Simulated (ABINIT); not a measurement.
## BaH2 (P6_3/mmc): G0W0 in ABINIT against the wavefunction cutoff in GW

How does the gap of BaH2 (P6_3/mmc) converge in the wavefunction cutoff in GW?

Calculated with ABINIT 10.8.3; PBEsol and many-body steps on it, plane waves.

## Step 1: The structure

It takes space group P6_3/mmc (No. 194, hexagonal). The conventional cell has a = 4.462 Å, b = 4.462 Å, c = 6.055 Å, α = 90.00°, β = 90.00°, γ = 120.00°. Nearest to Ba lie 11 H at 2.58 to 3.03 Å. Nearest to H lie 5 Ba at 2.58 to 3.03 Å and 6 H at 2.99 Å. Nearest to H lie 6 Ba at 2.99 Å and 8 H at 2.99 to 3.03 Å. Farther neighbours are not listed.

The cell and positions are those that the Materials Project relaxed with its own functionals (PBE, PBE+U or r2SCAN), kept fixed. Spin-orbit coupling is left out unless a step names it.

## Step 2: Screening, 3×3×2 mesh, 133 bands, screening to 130.6 eV

This step: ABINIT 10.8.3; RPA screening on PBEsol, plane waves, norm-conserving pseudopotentials.

The RPA dielectric matrix is built and inverted for each q.

run.abi

```
acell 3*1.0 Angstrom
rprim 
  4.462025052349 0.000000000014 0.000000000000
  -2.231012526186 3.864227047650 0.000000000000
  0.000000000000 0.000000000000 6.055292590000
ntypat 2
znucl 56 1
natom 6
typat 1 1 2 2 2 2
xred 
  0.666666666667 0.333333333333 0.750000000000
  0.333333333333 0.666666666667 0.250000000000
  0.333333333333 0.666666666667 0.750000000000
  0.666666666667 0.333333333333 0.250000000000
  0.000000000000 0.000000000000 0.500000000000
  0.000000000000 0.000000000000 0.000000000000
pp_dirpath "pseudos"
pseudos "Ba.upf, H.upf"
ecut 32
ngkpt 3 3 2
nshiftk 1
shiftk 0 0 0
kptopt 1
chksymbreak 0
istwfk *1
occopt 1
irdwfk 1
optdriver 3
nband 133
ecuteps 4.8
inclvkb 2
awtr 1
symchi 1
ecutwfn 9.6
indata_prefix "in"
outdata_prefix "out"
tmpdata_prefix "tmp"
```

The run is started by

```sh
OMP_NUM_THREADS=1 mpirun -n 4 abinit run.abi > log
```

What it wrote:

```text
.Version 10.8.3 of ABINIT. v10.8.2 released Aug 2026.

 Symmetries : space group P6_3/m m c (#194); Bravais hP (primitive hexag.)
[... echo of the input left out ...]
== DATASET  1 ==================================================================
-   mpi_nproc: 4, omp_nthreads: 1 (-1 if OMP is not activated)

--- !DatasetInfo
iteration_state: {dtset: 1, }
dimensions: {natom: 6, nkpt: 6, mband: 133, nsppol: 1, nspinor: 1, nspden: 1, mpw: 1012, }
cutoff_energies: {ecut:   9.6, pawecutdg:  -1.0, }
electrons: {nelect:   2.40000000E+01, charge:   0.00000000E+00, occopt:   1.00000000E+00, tsmear:   1.00000000E-02, }

 SCREENING: Calculation of the susceptibility and dielectric matrices

 Based on a program developped by R.W. Godby, V. Olevano, G. Onida, and L. Reining.
 Incorporated in ABINIT by V. Olevano, G.-M. Rignanese, and M. Torrent.
.Using double precision arithmetic ; gwpc =  8

[... cell and pseudopotentials left out ...]
--------------------------------------------------------------------------------

 ==== K-mesh for the wavefunctions ====
 Number of points in the irreducible wedge :     6
[... list of points left out ...]
 Together with 24 symmetry operations and time-reversal symmetry
 yields    18 points in the full Brillouin Zone.

 ==== Q-mesh for the screening function ====
 Number of points in the irreducible wedge :     6
[... list of points left out ...]
 Together with 24 symmetry operations and time-reversal symmetry
 yields    18 points in the full Brillouin Zone.

 setmesh: FFT mesh size selected  =    20x   20x   30
          total number of points  =        12000

 vcoul_init : cutoff-mode = AUXILIARY_FUNCTION
 q-points for optical limit:   1
     1)      0.000010    0.000020    0.000030

- screening: taking advantage of time-reversal symmetry
- Maximum band index for partially occupied states nbvw = 12
- Remaining bands to be divided among processors   nbcw = 121
- Number of bands treated by each node ~30

 Number of electrons calculated from density =   23.9813; Expected =   24.0000
 average of density, n =  0.034037
 r_s =    1.9142
 omega_plasma =   17.7963 [eV]

 calculating chi0 at frequencies [eV] :
  1    0.000000E+00    0.000000E+00
  2    0.000000E+00    1.779625E+01

--------------------------------------------------------------------------------
  q-point number  1        q = ( 0.000000, 0.000000, 0.000000) [r.l.u.]
--------------------------------------------------------------------------------
[... chi0 elements left out ...]
 For q-point:  0.000010 0.000020 0.000030
  dielectric constant =   5.8356
  dielectric constant without local fields =   6.4975

  Average fulfillment of the sum rule on Im[epsilon] for q-point    1 :     89.27  [%]
[... wings left out ...]
  q-point number  2        q = ( 0.333333, 0.000000, 0.000000) [r.l.u.]
--------------------------------------------------------------------------------
[... chi0 elements left out ...]
  Average fulfillment of the sum rule on Im[epsilon] for q-point    2 :     94.75  [%]

 [... 4 further q-points ...]
```

Wall time 14 s (4 MPI ranks of Intel Xeon Platinum 8259CL at 2.50GHz (Skylake/Cascade Lake), shared host); peak memory 0.52 GiB; 54 s of CPU time.

This step gave:

- ε∞ with local fields, on this mesh, along the program's q direction: 5.836
- the same without local fields: 6.497
- plasma frequency: 17.80 eV
- plane waves in the screening matrix: 329

Local fields lower ε∞ by 10 %. On a Γ-centred mesh this coarse the value itself is usually too large, while a short band sum pulls it down.

## Step 3: 9.6 Ha

This step: G0W0 on PBEsol, plane waves, norm-conserving pseudopotentials.

Changes to run.abi since step 2:

```diff
@@ -27,8 +27,17 @@
 irdwfk 1
-optdriver 3
+optdriver 4
 nband 133
+gwcalctyp 0
+ecutsigx 9.6
+symsigma 1
+nkptgw 2
+kptgw 
+  0.0000000000 0.0000000000 0.0000000000
+  0.3333333333 0.3333333333 0.5000000000
+bdgw 
+  11 14
+  11 14
 ecuteps 4.8
-inclvkb 2
-awtr 1
-symchi 1
+irdscr 1
+ppmodel 1
 ecutwfn 9.6
```

What it wrote:

```text
.Version 10.8.3 of ABINIT. v10.8.2 released Aug 2026.

 Symmetries : space group P6_3/m m c (#194); Bravais hP (primitive hexag.)
[... echo of the input left out ...]
== DATASET  1 ==================================================================
-   mpi_nproc: 4, omp_nthreads: 1 (-1 if OMP is not activated)

--- !DatasetInfo
iteration_state: {dtset: 1, }
dimensions: {natom: 6, nkpt: 6, mband: 133, nsppol: 1, nspinor: 1, nspden: 1, mpw: 1012, }
cutoff_energies: {ecut:   9.6, pawecutdg:  -1.0, }
electrons: {nelect:   2.40000000E+01, charge:   0.00000000E+00, occopt:   1.00000000E+00, tsmear:   1.00000000E-02, }

 SIGMA: Calculation of the GW corrections

 Based on a program developped by R.W. Godby, V. Olevano, G. Onida, and L. Reining.
 Incorporated in ABINIT by V. Olevano, G.-M. Rignanese, and M. Torrent.
.Using double precision arithmetic ; gwpc =  8

[... cell and pseudopotentials left out ...]
--------------------------------------------------------------------------------

 ==== K-mesh for the wavefunctions ====
 Number of points in the irreducible wedge :     6
[... list of points left out ...]
 Together with 24 symmetry operations and time-reversal symmetry
 yields    18 points in the full Brillouin Zone.

 ==== Q-mesh for screening function ====
 Number of points in the irreducible wedge :     6
[... list of points left out ...]
 Together with 24 symmetry operations and time-reversal symmetry
 yields    18 points in the full Brillouin Zone.

 vcoul_init : cutoff-mode = AUXILIARY_FUNCTION
 q-points for optical limit:   1
     1)      0.000010    0.000020    0.000030
 setmesh: FFT mesh size selected  =    24x   24x   32
          total number of points  =        18432

 Number of electrons calculated from density =   23.9813; Expected =   24.0000
 average of density, n =  0.034037
 r_s =    1.9142
 omega_plasma =   17.7963 [eV]

 === KS Band Gaps ===
  >>>> For spin  1
   Minimum direct gap =   2.7256 [eV], located at k-point      :   0.0000  0.0000  0.0000
   Fundamental gap    =   1.4734 [eV], Top of valence bands at :   0.0000  0.0000  0.0000
                                       Bottom of conduction at :   0.3333  0.3333  0.5000
 SIGMA fundamental parameters:
 PLASMON POLE MODEL  1
 number of plane-waves for SigmaX                  981
 number of plane-waves for SigmaC and W            329
 number of plane-waves for wavefunctions           981
 number of bands                                   133
 number of independent spin polarizations            1
 number of spinorial components                      1
 number of k-points in IBZ                           6
 number of q-points in IBZ                           6
 number of symmetry operations                      24
 number of k-points in BZ                           18
 number of q-points in BZ                           18
 number of frequencies for dSigma/dE                 9
 frequency step for dSigma/dE [eV]                0.25
 number of omega for Sigma on real axis              0
 max omega for Sigma on real axis  [eV]           0.00
 zcut for avoiding poles [eV]                     0.10

 EPSILON^-1 parameters (SCR file):
 dimension of the eps^-1 matrix on file            329
 dimension of the eps^-1 matrix used               329
 number of plane-waves for wavefunctions           981
 number of bands                                   133
 number of q-points in IBZ                           6
 number of frequencies                               2
 number of real frequencies                          1
 number of imag frequencies                          1

 matrix elements of self-energy operator (all in [eV])

 Perturbative Calculation

--- !SelfEnergy_ee
iteration_state: {dtset: 1, }
kpoint     : [   0.000,    0.000,    0.000, ]
spin       : 1
KS_gap     :    2.726
QP_gap     :    4.303
Delta_QP_KS:    1.578
data: !SigmaeeData |
     Band     E0 <VxcDFT>   SigX SigC(E0)      Z dSigC/dE  Sig(E)    E-E0       E
       11   3.623 -10.567 -13.498   1.817   0.773  -0.294 -11.427  -0.861   2.763
       12   4.131 -10.745 -13.496   1.652   0.776  -0.289 -11.598  -0.853   3.278
       13   6.857  -9.226  -4.726  -3.610   0.814  -0.229  -8.502   0.724   7.581
       14   6.857  -9.226  -4.726  -3.610   0.814  -0.229  -8.502   0.724   7.581

--- !SelfEnergy_ee
iteration_state: {dtset: 1, }
kpoint     : [   0.333,    0.333,    0.500, ]
spin       : 1
KS_gap     :    3.017
QP_gap     :    4.618
Delta_QP_KS:    1.601
data: !SigmaeeData |
     Band     E0 <VxcDFT>   SigX SigC(E0)      Z dSigC/dE  Sig(E)    E-E0       E
       11   2.587 -11.035 -14.357   2.122   0.775  -0.290 -11.966  -0.930   1.657
       12   2.587 -11.035 -14.357   2.122   0.775  -0.290 -11.966  -0.930   1.657
       13   5.605  -8.696  -4.274  -3.599   0.814  -0.228  -8.026   0.670   6.275
       14   5.605  -8.696  -4.274  -3.599   0.814  -0.228  -8.026   0.670   6.275

== END DATASET(S) ==============================================================
================================================================================

 -outvars: echo values of variables after computation  --------
           etotal      0.0000000000E+00
            nband         133
             nkpt           6
          spgroup         194
 [... the other variables as echoed above ...]

 Calculation completed.
```

Wall time 15 s (4 MPI ranks); peak memory 0.61 GiB; 59 s of CPU time.

Numbers from this step:

| Quantity | Value |
| --- | --- |
| G0W0 gap on the points computed | 2.997 eV |
| starting gap on the mesh | 1.473 eV |
| k of the valence top | 0, 0, 0 |
| k of the conduction bottom | 0.3333, 0.3333, 0.5 |
| Z at the valence top | 0.776 |
| Z at the conduction bottom | 0.814 |
| least direct G0W0 gap on the computed points | 4.303 eV |

## Step 4: Screening, 3×3×2 mesh, 133 bands, screening to 130.6 eV

This step: RPA screening on PBEsol, plane waves, norm-conserving pseudopotentials.

Changes to run.abi since step 3:

```diff
@@ -27,18 +27,9 @@
 irdwfk 1
-optdriver 4
+optdriver 3
 nband 133
-gwcalctyp 0
-ecutsigx 9.6
-symsigma 1
-nkptgw 2
-kptgw 
-  0.0000000000 0.0000000000 0.0000000000
-  0.3333333333 0.3333333333 0.5000000000
-bdgw 
-  11 14
-  11 14
 ecuteps 4.8
-irdscr 1
-ppmodel 1
-ecutwfn 9.6
+inclvkb 2
+awtr 1
+symchi 1
+ecutwfn 16
 indata_prefix "in"
```

What it wrote:

```text
.Version 10.8.3 of ABINIT. v10.8.2 released Aug 2026.

 Symmetries : space group P6_3/m m c (#194); Bravais hP (primitive hexag.)
[... echo of the input left out ...]
== DATASET  1 ==================================================================
-   mpi_nproc: 4, omp_nthreads: 1 (-1 if OMP is not activated)

--- !DatasetInfo
iteration_state: {dtset: 1, }
dimensions: {natom: 6, nkpt: 6, mband: 133, nsppol: 1, nspinor: 1, nspden: 1, mpw: 2168, }
cutoff_energies: {ecut:  16.0, pawecutdg:  -1.0, }
electrons: {nelect:   2.40000000E+01, charge:   0.00000000E+00, occopt:   1.00000000E+00, tsmear:   1.00000000E-02, }

 SCREENING: Calculation of the susceptibility and dielectric matrices

 Based on a program developped by R.W. Godby, V. Olevano, G. Onida, and L. Reining.
 Incorporated in ABINIT by V. Olevano, G.-M. Rignanese, and M. Torrent.
.Using double precision arithmetic ; gwpc =  8

[... cell and pseudopotentials left out ...]
--------------------------------------------------------------------------------

 ==== K-mesh for the wavefunctions ====
 Number of points in the irreducible wedge :     6
[... list of points left out ...]
 Together with 24 symmetry operations and time-reversal symmetry
 yields    18 points in the full Brillouin Zone.

 ==== Q-mesh for the screening function ====
 Number of points in the irreducible wedge :     6
[... list of points left out ...]
 Together with 24 symmetry operations and time-reversal symmetry
 yields    18 points in the full Brillouin Zone.

 setmesh: FFT mesh size selected  =    24x   24x   32
          total number of points  =        18432

 vcoul_init : cutoff-mode = AUXILIARY_FUNCTION
 q-points for optical limit:   1
     1)      0.000010    0.000020    0.000030

- screening: taking advantage of time-reversal symmetry
- Maximum band index for partially occupied states nbvw = 12
- Remaining bands to be divided among processors   nbcw = 121
- Number of bands treated by each node ~30

 Number of electrons calculated from density =   23.9992; Expected =   24.0000
 average of density, n =  0.034062
 r_s =    1.9137
 omega_plasma =   17.8029 [eV]

 calculating chi0 at frequencies [eV] :
  1    0.000000E+00    0.000000E+00
  2    0.000000E+00    1.780291E+01

--------------------------------------------------------------------------------
  q-point number  1        q = ( 0.000000, 0.000000, 0.000000) [r.l.u.]
--------------------------------------------------------------------------------
[... chi0 elements left out ...]
 For q-point:  0.000010 0.000020 0.000030
  dielectric constant =   5.8406
  dielectric constant without local fields =   6.5040

  Average fulfillment of the sum rule on Im[epsilon] for q-point    1 :     89.36  [%]
[... wings left out ...]
  q-point number  2        q = ( 0.333333, 0.000000, 0.000000) [r.l.u.]
--------------------------------------------------------------------------------
[... chi0 elements left out ...]
  Average fulfillment of the sum rule on Im[epsilon] for q-point    2 :     94.84  [%]

 [... 4 further q-points ...]
```

It took 23 s on 4 MPI ranks; peak memory 0.69 GiB; 92 s of CPU time.

This step gave:

```
ε∞ with local fields, on this mesh, along the program's q direction : 5.841
the same without local fields                                       : 6.504
plasma frequency                                                    : 17.80 eV
plane waves in the screening matrix                                 : 329
```

## Step 5: 16 Ha

The self-energy is evaluated for the states that the input lists, and the levels follow from it, in one-shot runs by the linearised quasiparticle equation.

This step: G0W0 on PBEsol, plane waves, norm-conserving pseudopotentials.

Changes to run.abi since step 4:

```diff
@@ -27,8 +27,17 @@
 irdwfk 1
-optdriver 3
+optdriver 4
 nband 133
+gwcalctyp 0
+ecutsigx 16
+symsigma 1
+nkptgw 2
+kptgw 
+  0.0000000000 0.0000000000 0.0000000000
+  0.3333333333 0.3333333333 0.5000000000
+bdgw 
+  11 14
+  11 14
 ecuteps 4.8
-inclvkb 2
-awtr 1
-symchi 1
+irdscr 1
+ppmodel 1
 ecutwfn 16
```

What it wrote:

```text
.Version 10.8.3 of ABINIT. v10.8.2 released Aug 2026.

 Symmetries : space group P6_3/m m c (#194); Bravais hP (primitive hexag.)
[... echo of the input left out ...]
== DATASET  1 ==================================================================
-   mpi_nproc: 4, omp_nthreads: 1 (-1 if OMP is not activated)

--- !DatasetInfo
iteration_state: {dtset: 1, }
dimensions: {natom: 6, nkpt: 6, mband: 133, nsppol: 1, nspinor: 1, nspden: 1, mpw: 2168, }
cutoff_energies: {ecut:  16.0, pawecutdg:  -1.0, }
electrons: {nelect:   2.40000000E+01, charge:   0.00000000E+00, occopt:   1.00000000E+00, tsmear:   1.00000000E-02, }

 SIGMA: Calculation of the GW corrections

 Based on a program developped by R.W. Godby, V. Olevano, G. Onida, and L. Reining.
 Incorporated in ABINIT by V. Olevano, G.-M. Rignanese, and M. Torrent.
.Using double precision arithmetic ; gwpc =  8

[... cell and pseudopotentials left out ...]
--------------------------------------------------------------------------------

 ==== K-mesh for the wavefunctions ====
 Number of points in the irreducible wedge :     6
[... list of points left out ...]
 Together with 24 symmetry operations and time-reversal symmetry
 yields    18 points in the full Brillouin Zone.

 ==== Q-mesh for screening function ====
 Number of points in the irreducible wedge :     6
[... list of points left out ...]
 Together with 24 symmetry operations and time-reversal symmetry
 yields    18 points in the full Brillouin Zone.

 vcoul_init : cutoff-mode = AUXILIARY_FUNCTION
 q-points for optical limit:   1
     1)      0.000010    0.000020    0.000030
 setmesh: FFT mesh size selected  =    36x   36x   48
          total number of points  =        62208

 Number of electrons calculated from density =   23.9992; Expected =   24.0000
[...]
number of omega for Sigma on real axis              0
 max omega for Sigma on real axis  [eV]           0.00
 zcut for avoiding poles [eV]                     0.10

 EPSILON^-1 parameters (SCR file):
 dimension of the eps^-1 matrix on file            329
 dimension of the eps^-1 matrix used               329
 number of plane-waves for wavefunctions          2163
 number of bands                                   133
 number of q-points in IBZ                           6
 number of frequencies                               2
 number of real frequencies                          1
 number of imag frequencies                          1

 matrix elements of self-energy operator (all in [eV])

 Perturbative Calculation

--- !SelfEnergy_ee
iteration_state: {dtset: 1, }
kpoint     : [   0.000,    0.000,    0.000, ]
spin       : 1
KS_gap     :    2.726
QP_gap     :    4.308
Delta_QP_KS:    1.582
data: !SigmaeeData |
     Band     E0 <VxcDFT>   SigX SigC(E0)      Z dSigC/dE  Sig(E)    E-E0       E
       11   3.623 -10.596 -13.537   1.819   0.773  -0.294 -11.463  -0.867   2.756
       12   4.131 -10.772 -13.531   1.652   0.776  -0.289 -11.631  -0.858   3.273
       13   6.857  -9.227  -4.726  -3.612   0.814  -0.229  -8.504   0.724   7.580
[...]
--- !SelfEnergy_ee
iteration_state: {dtset: 1, }
kpoint     : [   0.333,    0.333,    0.500, ]
spin       : 1
KS_gap     :    3.017
QP_gap     :    4.616
Delta_QP_KS:    1.598
data: !SigmaeeData |
     Band     E0 <VxcDFT>   SigX SigC(E0)      Z dSigC/dE  Sig(E)    E-E0       E
[...]
13   5.605  -8.693  -4.279  -3.601   0.814  -0.228  -8.031   0.662   6.267
       14   5.605  -8.693  -4.279  -3.601   0.814  -0.228  -8.031   0.662   6.267

== END DATASET(S) ==============================================================
================================================================================

 -outvars: echo values of variables after computation  --------
           etotal      0.0000000000E+00
            nband         133
             nkpt           6
          spgroup         194
 [... the other variables as echoed above ...]

 Calculation completed.
```

The job ended after 16 s (4 MPI ranks; peak memory 0.73 GiB; 65 s of CPU time).

This step gave:

```yaml
g0w0_gap_on_the_points_computed: 2.994 eV
starting_gap_on_the_mesh: 1.473 eV
k_of_the_valence_top: 0, 0, 0
k_of_the_conduction_bottom: 0.3333, 0.3333, 0.5
z_at_the_valence_top: 0.776
z_at_the_conduction_bottom: 0.814
least_direct_g0w0_gap_on_the_computed_points: 4.307 eV
```

The gap on the mesh goes from 1.47 eV to 2.99 eV, a correction of +1.52 eV.

(Continued in part 2 of 2.)

[Paths, hosts, dates, memory and timing lines, banners, echoed tables and standing remarks are left out of the program output.]

[Logs are printed without paths, hosts, clocks, repeated set-up lines and the standing remarks that a program may print on its own settings, such as how far it seeks lower states.]

[Runs of the session that timed out or met a known fault of the program may be left out.]

[Hosts, paths, dates, database ids (printed as entryN), source tags and the programs' standing remarks are cut or masked in the printed files.]

[G0W0 gaps are taken among the corrected bands and points alone; a level outside them can change the order at an edge.]

[Where the unnamed code stands beside ABINIT at settings called matched, ABINIT's density can come from a denser mesh and the files from another edition; pairs whose starting gaps differed by over 0.03 eV were left out, so agreement reads better than it is.]
